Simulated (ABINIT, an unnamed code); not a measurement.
# Quasiparticle gap of TlCl (Pm-3m) in ABINIT

How does a plane-wave GW calculation on TlCl (Pm-3m) run from the first input to the gap?

Calculated with ABINIT 10.8.3; PBE and many-body steps on it, plane waves.

The database entry behind the starting cell differs from later determinations by our own check (0.1 to 0.3 % short, probably kX units), so it need not match the best structure at ambient conditions.

## (1) Starting point

It takes space group Pm-3m (No. 221, cubic). The conventional cell has a = 3.834 Å, b = 3.834 Å, c = 3.834 Å, α = 90.00°, β = 90.00°, γ = 90.00°. Nearest to Tl lie 8 Cl at 3.32 Å. Nearest to Cl lie 8 Tl at 3.32 Å. Farther neighbours and most contacts between anions are not listed.

The cell and positions come from the Crystallography Open Database and are kept as given unless a step says otherwise. Spin-orbit coupling is left out unless a step names it.

## (2) Ground state

This step: ABINIT 10.8.3; DFT, PBE, plane waves, norm-conserving pseudopotentials.

The ground-state density comes first.

File run.abi:

```
acell 3*1.0 Angstrom
rprim 
  3.834000000000 0.000000000000 0.000000000000
  0.000000000000 3.834000000000 0.000000000000
  0.000000000000 0.000000000000 3.834000000000
ntypat 2
znucl 81 17
natom 2
typat 1 2
xred 
  0.000000000000 0.000000000000 0.000000000000
  0.500000000000 0.500000000000 0.500000000000
pp_dirpath "pseudos"
pseudos "Tl.upf, Cl.upf"
ecut 27
ngkpt 6 6 6
nshiftk 1
shiftk 0 0 0
kptopt 1
chksymbreak 0
nband 15
occopt 1
tolvrs 1e-10
nstep 60
prtwf 0
optforces 0
optstress 0
indata_prefix "in"
outdata_prefix "out"
tmpdata_prefix "tmp"
```

On the command line:

```bash
OMP_NUM_THREADS=1 mpirun -n 4 abinit run.abi > log
```

Numbers of over 12 decimals in the logs are rounded to 6 here.

Log:

```text
.Version 10.8.3 of ABINIT. v10.8.2 released Aug 2026.

 Symmetries : space group Pm -3 m (#221); Bravais cP (primitive cubic)
================================================================================
 Values of the parameters that define the memory need of the present run
     intxc =       0    ionmov =       0      iscf =       7    lmnmax =       6
     lnmax =       6     mgfft =      36  mpssoang =       3    mqgrid =    3001
     natom =       2  nloc_mem =       1    nspden =       1   nspinor =       1
    nsppol =       1      nsym =      48    n1xccc =    2501    ntypat =       2
    occopt =       1   xclevel =       2
-    mband =          15        mffmem =           1         mkmem =           5
       mpw =        2562          nfft =       46656          nkpt =          20
================================================================================
  Rough estimation (10% accuracy) of disk space for files :
================================================================================

--------------------------------------------------------------------------------
------------- Echo of variables that govern the present computation ------------
--------------------------------------------------------------------------------
 -outvars: echo values of preprocessed input variables --------
            acell      1.8897261259E+00  1.8897261259E+00  1.8897261259E+00 Bohr

      chksymbreak           0
             ecut      2.70000000E+01 Hartree
-          fftalg         312

              ixc     -101130
              kpt      0.00000000E+00  0.00000000E+00  0.00000000E+00
                       1.66666667E-01  0.00000000E+00  0.00000000E+00
                       3.33333333E-01  0.00000000E+00  0.00000000E+00
                       5.00000000E-01  0.00000000E+00  0.00000000E+00
                       1.66666667E-01  1.66666667E-01  0.00000000E+00
                       3.33333333E-01  1.66666667E-01  0.00000000E+00
                       5.00000000E-01  1.66666667E-01  0.00000000E+00
                       3.33333333E-01  3.33333333E-01  0.00000000E+00
                       5.00000000E-01  3.33333333E-01  0.00000000E+00
   [... 9 further rows ...]
                       5.00000000E-01  5.00000000E-01  3.33333333E-01
                       5.00000000E-01  5.00000000E-01  5.00000000E-01
         kptrlatt        6    0    0      0    6    0      0    0    6
          kptrlen      4.34712598E+01
P           mkmem           5
            natom           2
            nband          15
            ngfft          36      36      36
             nkpt          20
            nstep          60
             nsym          48
           ntypat           2
              occ      2.000000  2.000000  2.000000  2.000000  2.000000  2.000000
                       2.000000  2.000000  2.000000  2.000000  0.000000  0.000000
[...]
optforces           0
        optstress           0
            prtwf           0
            rprim      3.8340000000E+00  0.0000000000E+00  0.0000000000E+00
[...]
spgroup         221

           tolvrs      1.00000000E-10

             xred      0.0000000000E+00  0.0000000000E+00  0.0000000000E+00
[...]
znucl       81.00000   17.00000

================================================================================

 chkinp: Checking input parameters for consistency.

================================================================================
== DATASET  1 ==================================================================
-   mpi_nproc: 4, omp_nthreads: 1 (-1 if OMP is not activated)

--- !DatasetInfo
iteration_state: {dtset: 1, }
dimensions: {natom: 2, nkpt: 20, mband: 15, nsppol: 1, nspinor: 1, nspden: 1, mpw: 2562, }
cutoff_energies: {ecut:  27.0, pawecutdg:  -1.0, }
electrons: {nelect:   2.00000000E+01, charge:   0.00000000E+00, occopt:   1.00000000E+00, tsmear:   1.00000000E-02, }

 Real(R)+Recip(G) space primitive vectors, cartesian coordinates (Bohr,Bohr^-1):
 R(1)=  7.2452100  0.0000000  0.0000000  G(1)=  0.1380222  0.0000000  0.0000000
 R(2)=  0.0000000  7.2452100  0.0000000  G(2)=  0.0000000  0.1380222  0.0000000
 R(3)=  0.0000000  0.0000000  7.2452100  G(3)=  0.0000000  0.0000000  0.1380222
 Unit cell volume ucvol=  3.8032330E+02 bohr^3
 Angles (23,13,12)=  9.00000000E+01  9.00000000E+01  9.00000000E+01 degrees

 getcut: wavevector=  0.0000  0.0000  0.0000  ngfft=  36  36  36
         ecut(hartree)=     27.000   => boxcut(ratio)=   2.12424

--- Pseudopotential description ------------------------------------------------
- Tl Generated using ONCVPSP code by D. R. Hamann
- 81.00000  13.00000  171031                  znucl, zion, pspdat
12 -101130 2 -1 2032                          pspcod,pspxc,lmax,lloc,mmax
     nproj     2     2     2
  pspatm : epsatm=   37.39256818
         --- l  ekb(1:nproj) -->
[...]
pspatm: atomic psp has been read  and splines computed

- Cl Generated using ONCVPSP code by D. R. Hamann
- 17.00000   7.00000  171031                  znucl, zion, pspdat
12 -101130 2 -1 1028                          pspcod,pspxc,lmax,lloc,mmax
     nproj     2     2     2
  pspatm : epsatm=    9.12776517
         --- l  ekb(1:nproj) -->
[...]
2   -2.938609   -0.805455
 pspatm: atomic psp has been read  and splines computed

   9.30406667E+02                                ecore*ucvol(ha*bohr**3)
--------------------------------------------------------------------------------

_setup2: Arith. and geom. avg. npw (full set) are    2547.301    2547.275

================================================================================

--- !BeginCycle
iteration_state: {dtset: 1, }
solver: {iscf: 7, nstep: 60, nline: 4, wfoptalg: 0, }
tolerances: {tolvrs: 1.00E-10, }

     iter   Etot(hartree)      deltaE(h)  residm     vres2
 ETOT  1  -77.147393075252    -7.715E+01 2.124E-01 1.159E+02
 ETOT  2  -77.271175162030    -1.238E-01 4.879E-03 1.769E+01
 ETOT  3  -77.277183208962    -6.008E-03 2.112E-03 7.263E-01
 ETOT  4  -77.277247644096    -6.444E-05 1.131E-03 1.691E-02
 ETOT  5  -77.277253500443    -5.856E-06 5.959E-04 7.309E-03
 ETOT  6  -77.277254838543    -1.338E-06 3.937E-04 3.953E-05
 ETOT  7  -77.277254842962    -4.420E-09 3.359E-04 9.978E-07
 ETOT  8  -77.277254843153    -1.901E-10 4.796E-04 1.386E-08
 ETOT  9  -77.277254843158    -5.599E-12 3.869E-04 7.266E-10
 ETOT 10  -77.277254843157     9.948E-13 5.031E-04 1.759E-12

 At SCF step   10       vres2   =  1.76E-12 < tolvrs=  1.00E-10 =>converged.

--- !ResultsGS
iteration_state: {dtset: 1, }
comment   : Summary of ground state results
lattice_vectors:
- [  7.2452100,   0.0000000,   0.0000000, ]
- [  0.0000000,   7.2452100,   0.0000000, ]
- [  0.0000000,   0.0000000,   7.2452100, ]
lattice_lengths: [   7.24521,    7.24521,    7.24521, ]
lattice_angles: [ 90.000,  90.000,  90.000, ] # degrees, (23, 13, 12)
lattice_volume:   3.8032330E+02
convergence: {deltae:  9.948E-13, res2:  1.759E-12, residm:  5.031E-04, diffor:  0.000E+00, }
etotal    :  -7.72772548E+01
entropy   :   0.00000000E+00
fermie    :   7.63143134E-02
cartesian_stress_tensor: null
pressure_GPa: null
xred      :
- [  0.0000E+00,   0.0000E+00,   0.0000E+00, Tl]
- [  5.0000E-01,   5.0000E-01,   5.0000E-01, Cl]
cartesian_forces: null
force_length_stats: {min: null, max: null, mean: null, }

 Integrated electronic density in atomic spheres:
 ------------------------------------------------
 Atom  Sphere_radius  Integrated_density
    1        2.00000          9.37337117
    2        2.00000          5.01334738
================================================================================

 ----iterations are completed or convergence reached----

 Mean square residual over all n,k,spin=   33.753E-07; max=  50.308E-05
 reduced coordinates (array xred) for    2 atoms
       0.000000000000      0.000000000000      0.000000000000
       0.500000000000      0.500000000000      0.500000000000
 rms dE/dt=  0.0000E+00; max dE/dt=  0.0000E+00; dE/dt below (all hartree)
    1       0.000000000000      0.000000000000      0.000000000000
    2       0.000000000000      0.000000000000      0.000000000000

 cartesian coordinates (angstrom) at end:
    1      0.000000     0.000000     0.000000
    2      1.917000     1.917000     1.917000
 length scales=  1.889726125908  1.889726125908  1.889726125908 bohr
              =  1.000000000000  1.000000000000  1.000000000000 angstroms
 prteigrs : about to open file out_EIG
 Fermi (or HOMO) energy (hartree) =   0.07631   Average Vxc (hartree)=  -0.34416
 Eigenvalues (hartree) for nkpt=  20  k points:
 kpt#   1, nband= 15, wtk=  0.00463, kpt=  0.0000  0.0000  0.0000 (reduced coord)
  -0.43003   -0.28865   -0.28865   -0.27962   -0.27962   -0.27962   -0.09122    0.02036
   0.02036    0.02036    0.36306    0.36306    0.36363    0.36363    0.36363
 prteigrs : prtvol=0 or 1, do not print more k-points.

--- !EnergyTerms
iteration_state     : {dtset: 1, }
comment             : Components of total free energy in Hartree
kinetic             :  3.70188753193028E+01
hartree             :  1.38675361769083E+01
xc                  : -2.36671815276821E+01
Ewald energy        : -5.27578359069187E+01
psp_core            :  2.44635729064123E+00
local_psp           : -4.57907170030335E+01
non_local_psp       : -8.39428919237523E+00
total_energy        : -7.72772548431572E+01
total_energy_eV     : -2.10282122956626E+03
band_energy         : -3.72060906813979E+00

== END DATASET(S) ==============================================================
================================================================================

 -outvars: echo values of variables after computation  --------
           etotal     -7.7277254843E+01
            nband          15
             nkpt          20
          spgroup         221
 [... the other variables as echoed above ...]

 Calculation completed.
```

The job ended after 6.8 s (4 MPI ranks of Arm Neoverse V2, shared host; peak memory 0.29 GiB).

Numbers from this step:

| Quantity | Value |
| --- | --- |
| total energy | -2102.8212 eV |
| gap | 2.083 eV |
| k of the valence top | 0.5, 0, 0 |
| k of the conduction bottom | 0.5, 0, 0 |
| least direct gap | 2.083 eV |

The gap is direct, at (0.500, 0.000, 0.000).

(Continued in part 2 of 3.)

[Paths, hosts, dates, memory and timing lines, banners, echoed tables and standing remarks are left out of the program output.]

[Logs are printed without paths, hosts, clocks, repeated set-up lines and the standing remarks that a program may print on its own settings, such as how far it seeks lower states.]

[Runs of the session that timed out or met a known fault of the program may be left out.]

[Hosts, paths, dates, database ids (printed as entryN), source tags and the programs' standing remarks are cut or masked in the printed files.]

[G0W0 gaps are taken among the corrected bands and points alone; a level outside them can change the order at an edge.]

[Where the unnamed code stands beside ABINIT at settings called matched, ABINIT's density can come from a denser mesh and the files from another edition; pairs whose starting gaps differed by over 0.03 eV were left out, so agreement reads better than it is.]
